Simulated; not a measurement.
# Phonon-limited resistivity of CrPdO2 (R-3m), part 2 of 4

Wanted: the electron–phonon coupling λ, α²F(ω) and the phonon-limited resistivity of CrPdO2 (R-3m), on meshes from cheap to dear.

DFT PBEsol, scalar-relativistic, plane waves, PAW.

So far. Step 2 (Relaxing cell and atoms): The largest force is now 1.6e-4 eV/Å and the largest stress component 0.0055 GPa. The relaxed cell has a = 2.920, c = 17.919 Å (conventional setting).

### Step 3. Tight relaxation

Residual forces and stress shift phonon frequencies, so the cell is relaxed again, with tight thresholds and the mesh and smearing of this input.

input.yaml

```yaml
crystal:
  lattice:
    - [1.4600184392, 0.8429420389, 5.9730109873]
    - [-1.4600184392, 0.8429420389, 5.9730109873]
    - [0.0, -1.6858840779, 5.9730109873]
  atoms:
    - { symbol: Cr, position: [0.5, 0.5, 0.5], spin: 2.49 }
    - { symbol: Pd, position: [0.0, 0.0, 0.0] }
    - { symbol: O, position: [0.8884372536, 0.8884372536, 0.8884372536] }
    - { symbol: O, position: [0.1115627464, 0.1115627464, 0.1115627464] }
kpoints:
  mp_grid: { grid: [12, 12, 12] }
hamiltonian:
  xc: pbesol
scf:
  occupations: { method: gaussian, width: 0.15 }
output:
  forces: true
  stress: true
  eigenvalues: true
  populations: true
magnetization:
  spin_polarized: true
relax:
  adjacent_minimum: "off"
  f_tol: 0.001
  max_steps: 60
  cell: { stress_tol: 0.01 }
```

On the command line:

```sh
$ dft run input.yaml --threads 4 --pin off --max-ram 16384MiB --backend cpu --events-out ev --progress --plain --runs-dir out
```

Numbers of over 12 decimals in the logs are rounded to 6 here.

Log:

```text
[the first part of the log is left out]
  atom   1  Cr     0.00000000     0.00000000     0.00000000
  atom   2  Pd     0.00000000     0.00000000     0.00000000
  atom   3  O     -0.00000000     0.00000000    -0.00046252
  atom   4  O      0.00000000    -0.00000000     0.00046252
  max |Σ_I F_I| component: 9.25e-18 eV/Å
--- Stress (GPa, compression-positive) ---
        0.001603       0.000000       0.000000
        0.000000       0.001603       0.000000
        0.000000       0.000000      -0.000911
  P = ⅓ Tr σ = 0.0008 GPa (0.008 kbar)
[...]
cell:  # Å, volume = 44.0895 Å³
    - [1.459400, 0.842585, 5.975801]
    - [-1.459400, 0.842585, 5.975801]
    - [0, -1.685169, 5.975801]
  atoms:
    - { symbol: Cr, position: [0.500000, 0.500000, 0.500000] }
    - { symbol: Pd, position: [0, 0, 0] }
    - { symbol: O, position: [0.888432, 0.888432, 0.888432] }
    - { symbol: O, position: [0.111568, 0.111568, 0.111568] }
--- Löwdin populations: 4 sites ---
  site symbol       q [e]    m [muB]
     0     Cr     12.9287     2.6982
     1     Pd     17.0993    -0.0165
     2      O      6.7632     0.0209
     3      O      6.7632     0.0209
  spilling = 0.010130 (of n_electrons = 44.000000)
```

Wall time 53 s (4 threads of Arm Neoverse V1, shared host); peak memory 0.65 GiB.

Little changed from the start: no atom moved by 0.005 Å and no cell edge by 0.1 %.

Numbers from this step:

```
magnetization          : 2.789 μB
absolute magnetization : 2.901 μB
site moments           : 2.256, -0.01443, 0.007636, 0.007636 μB
pressure               : 7.65e-4 GPa
volume per atom        : 11.02 Å³/atom
```

The largest force is now 4.6e-4 eV/Å and the largest stress component 0.0016 GPa, small enough for phonons.

### Step 4. Lattice stability: q 2×2×2, k 6×6×6

Couplings are defined for a stable lattice alone, so phonons come first.

input.yaml

```yaml
crystal:
  lattice:
    - [1.4593995471, 0.8425847214, 5.9758005067]
    - [-1.4593995471, 0.8425847214, 5.9758005067]
    - [0.0, -1.6851694428, 5.9758005067]
  atoms:
    - { symbol: Cr, position: [0.5, 0.5, 0.5], spin: 2.48 }
    - { symbol: Pd, position: [0.0, 0.0, 0.0] }
    - { symbol: O, position: [0.8884321923, 0.8884321923, 0.8884321923] }
    - { symbol: O, position: [0.1115678077, 0.1115678077, 0.1115678077] }
kpoints:
  mp_grid: { grid: [6, 6, 6] }
hamiltonian:
  xc: pbesol
scf:
  occupations: { method: gaussian, width: 0.15 }
output:
  eigenvalues: true
  populations: true
magnetization:
  spin_polarized: true
phonons:
  method: dfpt
  qmesh: [2, 2, 2]
  temperatures: { t_max: 1000, t_step: 50 }
  qpath:
    path:
      - [[0.0, 0.0, 0.0], [0.5, 0.5, 0.5], [0.82007943, 0.17992057, 0.5]]
      - [[0.5, -0.17992057, 0.17992057], [0.5, 0.0, 0.0], [0.0, 0.0, 0.0], [0.33996028, -0.33996028, 0.0]]
      - [[0.66003972, 0.0, 0.33996028], [0.5, 0.0, 0.5], [0.0, 0.0, 0.0]]
    npoints: 10
```

Log:

```text
Warning: phonons: the dynamical matrix that this run interpolates holds no multipole term above the dipole-dipole one, and a site of this crystal is no centre of inversion, so its interpolated transverse optical and acoustic branches and sound speeds can stay off near Gamma, and the density of states and the thermodynamics with them. What a run solves at a wave vector of phonons.qpoints, Gamma apart, where the deck admits one, is free of this, and under fd what a larger phonons.supercell samples
[...]
Crystal: 4 atoms, lattice volume = 44.089 Å³
Basis set: ecut = 420 eV, 865 PW (Γ), exchange–correlation on 90×90×90 points (8 copies of the dense FFT grid, shifted against one another)
Bands: 28, of which v1, the nominal top of the filled ones, is band 22 counted from 1 (21 counted from 0)
Symmetry: 12 space group operations
[...]
k-points: 32 of 216
[...]
Starting moments: Σ|m| = 2.48 μB on 1 of 4 sites
[...]
SCF 1 converged in 12 iterations: F = -11377.937456 eV  dr2 = 2.46e-9
[...]
a single point of the input's cell can leave the moments in the input for a lower state (scf.lower_state_search): this run first made a single point of its cell. This run's own SCFs start from the density of the state that the single point found, with the moments in the input. The single point stayed on the moments in the input.
[...]
Stability of the state it starts from, as read at its close in the collinear treatment: not read negative (Ritz values of 1 − χ₀K, real part plus size of imaginary part, from 0.72 to 0.92, by its mixing steps under the symmetry group of the SCF that read it); its run was given moments
[...]
SCF iter   8: F=-11377.937456 eV  HF=-11377.937456 eV  |F-HF|=1.82e-12  |Δ(HF+E_count)|=  1.82e-12  Δρ=2.60e-8 (↑2.60e-8 ↓2.45e-8)  dr2=1.65e-12  dr2_m=1.46e-14  M=2.939 μB ∫|m|=2.989 μB  ethr=1.00e-12  ⟨swp⟩=3.4  Hψ=6066  notcnv=0
SCF 2 converged in 8 iterations: F = -11377.937456 eV  dr2 = 1.65e-12
[...]
SCF iter   1: F=—  HF=-11377.937441 eV  |F-HF|=—  |Δ(HF+E_count)|=         —  Δρ=9.67e-7 (↑6.87e-7 ↓9.67e-7)  dr2=8.11e-10  dr2_m=3.72e-11  M=2.939 μB ∫|m|=2.989 μB  β_m=0.30  ethr=5.50e-8  ⟨swp⟩=3.2  Hψ=11368  notcnv=0
eigensolver tolerance schedule: the retry pair's looser diagonalisation over-reported the residual by 29864.76 of it (diagonalisation noise at 1.13 of the residual, at the tolerance the schedule requests for it); recorded, not acted on — ethr = c·dr2/N_el stays at c = 1.0e-1
SCF iter   2: F=—  HF=-11377.937456 eV  |F-HF|=—  |Δ(HF+E_count)|=   1.49e-5  Δρ=7.22e-7 (↑7.12e-7 ↓7.22e-7)  dr2=8.43e-10  dr2_m=1.66e-12  M=2.939 μB ∫|m|=2.989 μB  β_m=0.23  ethr=1.84e-12  ⟨swp⟩=3.1  Hψ=3956  notcnv=0
[...]
SCF iter   6: F=-11377.937456 eV  HF=-11377.937456 eV  |F-HF|=3.64e-12  |Δ(HF+E_count)|=  7.28e-12  Δρ=9.92e-8 (↑7.60e-8 ↓9.92e-8)  dr2=8.95e-12  dr2_m=3.17e-13  M=2.939 μB ∫|m|=2.989 μB  ethr=1.00e-12  ⟨swp⟩=1.0  Hψ=3840  notcnv=0
SCF 3 converged in 6 iterations: F = -11377.937456 eV  dr2 = 8.95e-12
phonons: the bands overlap, so this run is a metal and interpolates without the dipole-dipole term. If the crystal is really an insulator or semiconductor, its LO-TO splitting is missing
NSCF: frozen V_eff on 32 k-points
[...]
DFPT response loops at q = (0, 0, 0) (fractional): preconditioner auto → Kerker (q_TF=auto, 2.727 Å⁻¹) (partly filled bands, converged f_vac=0.003); β = 1.00, the filter's whole step (`scf.mixing.beta` (0.30) is not read by the response loops under this deck's `scf.mixing.preconditioner`; to damp them name `kerker` or `kerker_dos`, under which they read `scf.mixing.beta`, and type it under 1.00, their step now; both keys bind the ground state too); Broyden in place of MSR1
[...]
SCF converged after 8 iterations
Magnetization: 2.9385 μB (23.4693 up, 20.5307 down)
Absolute magnetization: 2.9898 μB (∫|ρ↑−ρ↓|, with the PAW one-centre terms)
[...]
Per-site moments (μB) at R_I (Å): [(2.270202, 0.805749), (0.077780, 0.825050), (0.010998, 0.805749), (0.010998, 0.805749)]
Free energy (F): -11377.937456 eV
[...]
Internal energy: -11377.926584 eV  (E = F + TS)
E sigma→0 (E₀):  -11377.932020 eV
Entropy (-TS):   -0.010873 eV (-2.718 meV/atom)
Fermi energy:    14.054276 eV
[...]
--- Band table (eV; the first three rows and the last of 64) ---
  k-point 0 ↑: bands = [... 18 lower, 11.7455, 12.4617, 12.4617, 12.9368, 12.9368, 13.3790, 16.8991, 17.1495, ... 2 higher]
  k-point 1 ↑: bands = [... 18 lower, 12.1689, 12.1851, 12.4784, 13.1245, 13.4612, 13.5086, 16.5555, 16.9801, ... 2 higher]
  k-point 2 ↑: bands = [... 18 lower, 12.3817, 12.5993, 13.1451, 13.4275, 13.7760, 13.8828, 16.3239, 16.8147, ... 2 higher]
  k-point 31 ↓: bands = [... 18 lower, 11.8253, 13.3886, 13.3886, 15.5947, 15.5947, 16.6076, 18.1707, 18.2516, ... 2 higher]
--- Phonons (Γ-DFPT): 6 representative perturbations + reference (Σ response iterations 21) ---
  ASR residual: 2.616e-5 → 0.000e0 eV/Å²; symmetrization residual: 4.449e-6 eV/Å²
  ASR residual per site (eV/Å²): 2.53e-5 2.62e-5 2.31e-5 2.31e-5
  Γ frequencies (cm⁻¹): 0.00 0.00 0.00 147.16 147.16 305.85 466.17 466.17 521.66 521.66 626.97 653.19
--- Phonons (arbitrary-q DFPT): 4 irreducible q on the 2×2×2 mesh ---
  q = [0.0000, 0.0000, 0.0000] (star 1, of the zone-centre solve; hermiticity 4.04e-7, symmetrization 5.63e-13): -0.00 0.00 0.00 147.16 147.16 305.85 466.17 466.17 521.66 521.66 626.97 653.19
  q = [0.0000, 0.0000, -0.5000] (star 3, 9 solved perturbations on 68 of 216 k-point pairs; hermiticity 1.54e-7, symmetrization 1.00e-13): 116.99 154.18 199.47 210.16 231.75 407.21 470.25 473.45 488.25 512.60 616.87 628.15
  q = [0.0000, -0.5000, -0.5000] (star 3, 6 solved perturbations in 540 linear systems a pass and spin channel, the states on 112 of 216 k-point pairs; hermiticity 2.29e-7, symmetrization 1.63e-12): 112.79 134.93 177.60 239.24 243.34 427.04 448.17 491.94 500.93 518.73 603.83 636.71
[...]
sum rule: each row above includes the acoustic sum rule's correction from the zone centre's row sums; it moved no ω² by more than (0.63 cm⁻¹)²
  mesh force constants: q→R imaginary residual 3.46e-17; ASR residual 2.616e-5 → 0.000e0 eV/Å²; symmetrization residual 1.776e-14 eV/Å²
  interpolated dispersion: 73 rows × 12 modes
  density of states and harmonic sums: on the 24×24×24 q-mesh, interpolated from the force constants of a 2×2×2 supercell (no non-analytic term)
  largest difference from the sums on the solved wave vectors: F 4.94e-2 eV, S 8.17e-5 and C_V 3.23e-5 eV/K
  zero-point energy: 0.274620 eV/cell   skipped modes (ω ≤ 0): 3   left out of the sums: 1.81e-5 of the cell's modes: C_V's classical limit lies that fraction below 3 k_B per atom; for a crystal, a wire or a layer, F and S can be off by more, and a phonons.interpolated_qmesh denser along its periods is the remedy for the sampling
--- Löwdin populations: 4 sites ---
  site symbol       q [e]    m [muB]
     0     Cr     12.9198     2.7151
     1     Pd     17.0904     0.0806
     2      O      6.7639     0.0293
     3      O      6.7639     0.0293
  spilling = 0.010499 (of n_electrons = 44.000000)
```

Elapsed: 6.1 min, on 4 threads; peak memory 1.3 GiB; 24 min of CPU time.

In the SCF lines HF is the Harris–Foulkes energy and dr2 the Hartree energy of the density residual, in eV; the loop may stop once dr2 is under the threshold and the program's other checks hold. Hψ counts applications of the Hamiltonian.

Numbers from this step:

| Item | Value |
| --- | --- |
| magnetization | 2.939 μB |
| absolute magnetization | 2.990 μB |
| site moments | 2.270, 0.07778, 0.01100, 0.01100 μB |
| zero point energy | 0.2746 eV/cell |
| share of imaginary modes in the plain interpolation between solved wavevectors | 0 |
| highest frequency, solved or plainly interpolated | 663.8 cm⁻¹ |
| Debye temperature (second moment) | 766 K |

Solved on the 2×2×2 mesh alone; all other wavevectors are interpolated. The phonon branches at the labelled points (cm⁻¹):

```tsv
point	branch 1	branch 2	branch 3	branch 4	branch 9	branch 10	branch 11	branch 12
Γ	0	0	0	147	522	522	627	653
halfway	38	38	116	130	513	513	630	659
T	67	67	101	101	495	495	634	664
halfway	112	127	180	202	514	519	612	648
H2	134	138	193	214	493	506	615	627
jump to H0	134	138	193	214	493	506	615	627
halfway	124	150	195	210	485	510	620	624
L	117	154	200	210	488	513	617	628
halfway	96	109	126	190	515	532	616	639
Γ	0	0	0	147	522	522	627	653
halfway	104	121	131	222	518	531	614	634
S0	133	139	193	213	494	505	616	626
jump to S2	133	139	193	213	494	505	616	626
halfway	123	135	182	232	497	514	608	634
F	113	135	178	239	501	519	604	637
halfway	97	107	135	194	523	525	614	642
Γ	0	0	0	147	522	522	627	653
```

Lowest modes at the softest wavevector of the mesh. Modes at q = (0.500, 0.500, 0.500), with each element's share of the kinetic energy:

```tsv
mode	frequency (cm⁻¹)	Cr %	Pd %	O %
1	67.3	65	0	35
2	67.3	65	0	35
3	101.0	0	99	1
4	101.0	0	99	1
5	185.8	0	95	5
6	252.2	82	0	18
```

Displacements in mode 2 (67.3 cm⁻¹), the largest set to 1, in the home cell (x, y, z of the real part, then of the imaginary part):
```
Cr1  0.38 -1.00  0.00 -0.05 -0.02  0.00
Pd2  0.00  0.00  0.00  0.00  0.00  0.00
O3  -0.35  0.93  0.00  0.05  0.02  0.00
O4  -0.35  0.93  0.00  0.05  0.02  0.00
```

Displacements in mode 6 (252.2 cm⁻¹), the largest set to 1, in the home cell:
```
Cr1  0.00  0.00 -1.00
Pd2  0.00  0.00  0.00
O3   0.00  0.00  0.60
O4   0.00  0.00  0.60
```

Among the solved wavevectors the lowest mode, translations apart, is 67.3 cm⁻¹, so these are real on this k mesh.

(Part 2 of 4 ends here.)

[Logs are printed without paths, hosts, clocks, repeated set-up lines and the standing remarks that a program may print on its own settings, such as how far it seeks lower states.]

[Hosts, paths, dates, database ids (printed as entryN), source tags and the programs' standing remarks are cut or masked in the printed files.]
